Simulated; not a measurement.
# The substitutional impurity Cd_Sr in SrO (Fm-3m) at charge −1, part 3 of 3

Aim: the structure, spin and electronic states of Cd_Sr in SrO (Fm-3m) with charge −1. The model is a cell of 54 host atoms with 1 Sr taken out and 1 Cd put in.

Plane-wave PAW DFT, r2SCAN; relaxation and single points of a defect supercell at fixed charge in a uniform background.

So far. Step 3 (Levels and charges at this geometry): Under r2SCAN at the first k-point of a 2×2×2 shifted mesh, the highest filled state is spin up, spread over 5 of 54 atoms, and the lowest empty one, 0.61 eV above it, is spin down, spread over 6 of 54 atoms.

## (3) Levels and charges at this geometry (continued)

Level of this step: plane-wave PAW DFT, r2SCAN; single point of a charged defect supercell on the structure relaxed with r2SCAN; PAW set soft_1.

Valence density in the ac plane at fractional y = 0.500, through the centre, with atoms of Sr and Cd within 0.45 Å of it. It is the smooth field of the valence electrons, not physical close to the nuclei.

Ten steps, logarithmic in the rise over the least value, from '_' (0 e/Å³) to '@' (21 e/Å³), each cell a mean:
```
______________________________________________________________
____::----::..__________..----::..__________..::----::________
__..--==++++==::________::==++++==::________..==++++==--..____
____::==++++++==..______::==++++++==::______..--++++++++--..__
____..--++++++++--________--==++++++--..______::==++++++==::__
______..--======--..________::======--..________..--====--::__
__________..::::..____________..::::..______________..::::..__
______________________________________________________________
__________________________....________________________________
____::----::..__________::--==--..__________..::----..________
__..--==++++==::________::**%%%%**--________::==++++==--..____
____::==++==++==::______::++%%@@@@**::______..==++++++++--____
____..--++++++++--________--**%%@@##==..______::==++++++==::__
______..::======--..________::==**++--..________::--====--::__
__________..::::..____________........______________..::....__
______________________________________________________________
__________________________..____________________..____________
__..::----::..__________::------::__________..------::________
__..--++++++==::________::==++++==--________::==++++==--..____
____--++++==++==..______..==++==++==::______..==++++++++--..__
____..--++++++++--________::==++++++--..______::==++++++==::__
______..--======::..________::--====--..________..--====--..__
__________..::::..______________..::..______________......____
______________________________________________________________
```
Columns run along a (10.9 Å), rows up along c (10.9 Å). Atoms in or near the plane, at fractional coordinates: Sr at (0.17, 0.17), Sr at (0.17, 0.50), Sr at (0.17, 0.83), Sr at (0.50, 0.17), Cd at (0.50, 0.50), Sr at (0.50, 0.83), Sr at (0.83, 0.17), Sr at (0.83, 0.50), Sr at (0.83, 0.83).

ELF in the ac plane at fractional y = 0.500, through the centre, with atoms of Sr and Cd within 0.45 Å of it. It is the smooth field of the valence electrons, not physical close to the nuclei.

Ten even steps from '_' (0.03) to '@' (0.90), each cell a mean:
```
______....______..________....______....______....________..__
__..++####++::____..____==####**--____..____--##%%##==..__....
__::%%@@%%%%%%==______..**@@%%%%%%++..______++@@%%##%%##::____
__..**@@==::**%%==______++@@**..++@@++______--%%##::::%%##::__
____::##%%==++%%%%..____..##%%++==%%%%--______==%%##==##@@++__
______::**%%@@@@%%::______..**%%@@@@%%--________--##@@@@@@**__
__....____--++**==____________::++**==..____..____..--++++::__
______________________________________________________________
____......____________..........______________....________..__
__..++%%##**::______....::::--::::..________==##%%##==..__....
__::%%@@%%%%%%++______..::==++++==::..______**@@%%##%%##::____
__..**@@++..**%%++____..::--##@@%%==::..____==%%##::--%%##..__
____::##%%==++%%%%..____..::==####++--....____++%%**==##@@==__
______..**%%@@@@%%::______..::------::::..______==%%@@@@@@++__
__....____::==++--__________....::::::....________..==++==::__
________________________________........______________________
____......______..________::..________________::::..______..__
__::**%%%%**::____..__..++%%%%##==..________==%%%%%%++..__....
__--%%@@##%%%%==______..**@@%%##%%##..______**@@%%##%%##::____
__..##@@==::**%%==______==@@**..==%%**..____--%%##::--%%##::__
____::%%%%==++@@##..______**%%**++%%%%--______++%%##==%%@@++__
______::**%%@@@@##..________==%%@@@@%%--________--##@@@@%%++__
__....____--++++--____....____..--==--..____..____..--====..__
______________________________________________________________
```
Columns run along a (10.9 Å), rows up along c (10.9 Å). Atoms in or near the plane, at fractional coordinates: Sr at (0.17, 0.17), Sr at (0.17, 0.50), Sr at (0.17, 0.83), Sr at (0.50, 0.17), Cd at (0.50, 0.50), Sr at (0.50, 0.83), Sr at (0.83, 0.17), Sr at (0.83, 0.50), Sr at (0.83, 0.83).

From the caveats of place-levels on the r2SCAN run of this state at a 2×2×2 shifted mesh, each cut to its opening words:

- charge −1 (1 μB): its alignment with the host at atomic sites is doubtful: the cell is too small to show whether the defect's potential has decayed: take a larger one
- charge −1 (1 μB): flagged: stability check not made

## (4) What came out

```json
{
  "charge": "−1",
  "total moment": "1.00 μB, locked in the input",
  "energy gained in the first finished relaxation of this state as set up": "1.12 eV, from the randomly displaced start",
  "largest displacement from the ideal sites": "0.16 Å",
  "neighbours of Cd27": "O 2.69, O 2.69, O 2.70, O 2.75, O 2.76, O 2.76 Å",
  "correction by place-levels, image charge and alignment (r2SCAN)": "0.10 eV",
  "move of Cd27 off its site": "0.03 Å",
  "highest filled state at the first k-point": "spin up, spread over 5 of 54 atoms",
  "lowest empty state at the first k-point": "0.61 eV above it, spin down, spread over 6 of 54 atoms",
  "largest moment in an atom's sphere": "0.22 μB on Cd27",
  "largest contact hyperfine coupling": "-9493 MHz (111Cd, Cd27)"
}
```

At charge −1 the cell relaxes by 1.12 eV from its start (a figure that depends in part on that start) in its first finished relaxation; after the last one (r2SCAN) atoms stand up to 0.16 Å from the ideal sites; at the first k-point the highest filled state is spread over 5 of 54 atoms and the lowest empty one lies 0.61 eV above it. place-levels (r2SCAN) holds charge −1 at 1 μB, and puts (0/−1) at 3.44 eV above the valence top, with a gap of 3.80 eV. The energy fell by 1.115 eV from the randomly displaced start; against the sites as typed, O46 ends farthest off, by 0.16 Å, once the mean shift is taken out. Against a neutral run at the same places, place-levels reads the difference in charge as narrow (1.34 Å where it is widest against the cell, wide from 1.55 Å); the carrier so read can be that of either run. Keep in mind: r2SCAN makes the gap too small and tends to spread out bound carriers; spin–orbit coupling, which can matter with heavy atoms, is left out.

Wall times in the study that this comes from, which may hold more runs than are used here, on shared hosts:

| run | level | formula | atoms | charge | k-mesh | cutoff | hardware | runs | wall time |
| --- | --- | --- | --- | --- | --- | --- | --- | --- | --- |
| relaxation of atoms | r2SCAN, spin-polarised | Sr26CdO27 | 54 | -1 to +1 | 1×1×1 | 500 eV | 4 threads of Arm Neoverse V1 | 2 | 6.4 to 10 min each |
| relaxation of atoms | r2SCAN | Sr26CdO27 | 54 | 0 | 1×1×1 | 500 eV | 4 threads of Arm Neoverse V1 | 1 | 2.1 min |
| write-host-input (post-processing) | r2SCAN | SrO | 2 | 0 | – | – | 4 threads of Arm Neoverse V1 | 2 | 0.63 to 0.8 s each |
| SCF | r2SCAN | SrO | various | 0 | 1×1×1 to 9×9×9 | 500 eV | 4 threads of Arm Neoverse V1 | 4 | 0.72 to 35 s each |
| SCF and bands | r2SCAN | SrO | 2 | 0 | 9×9×9 | 500 eV | 4 threads of Arm Neoverse V1 | 2 | 1.5 s each |
| SCF and fields at the nuclei, from a saved state | r2SCAN, spin-polarised | Sr26CdO27 | 54 | -1 to +1 | 2×2×2 | 500 eV | 4 threads of Arm Neoverse V1 | 2 | 5.8 to 6.6 min each |
| SCF, from a saved state | r2SCAN | Sr26CdO27 | 54 | 0 | 2×2×2 | 500 eV | 4 threads of Arm Neoverse V1 | 3 | 2.1 to 2.2 min each |
| place-levels (post-processing) | r2SCAN | Sr26CdO27 | 54 | 0 | – | – | 4 threads of Arm Neoverse V1 | 2 | 0.14 to 0.39 s each |
| cell relaxation | r2SCAN | SrO | 2 | 0 | 9×9×9 | 500 eV | 4 threads of Arm Neoverse V1 | 1 | 3.6 s |
| DFPT phonons | PBEsol | SrO | 2 | 0 | 8×8×8 | 420 eV | 4 threads of Arm Neoverse V1 | 1 | 8 s |
| cell relaxation | r2SCAN | Sr; Cd | 1 to 2 | 0 | 11×11×11 to 15×15×7 | 500 eV | 2 threads of Arm Neoverse V2 | 2 | 8.9 to 37 s each |
| relaxation of atoms | r2SCAN, spin-polarised | O | 2 | 0 | 1×1×1 | 500 eV | 2 threads of Arm Neoverse V2 | 1 | 3.1 min |

Each time is that of one step. Some steps read the files of earlier runs, which need not all be listed here.

[Logs are printed without paths, hosts, clocks, repeated set-up lines and the standing remarks that a program may print on its own settings, such as how far it seeks lower states.]

[Hosts, paths, dates, database ids (printed as entryN), source tags and the programs' standing remarks are cut or masked in the printed files.]

[A defect's name tells the site on which it was built; relaxed atoms can leave that site.]

[For some hosts the program warned that the k-mesh of the response run may be too coarse for force constants and the static dielectric constant; such warnings are not shown here.]
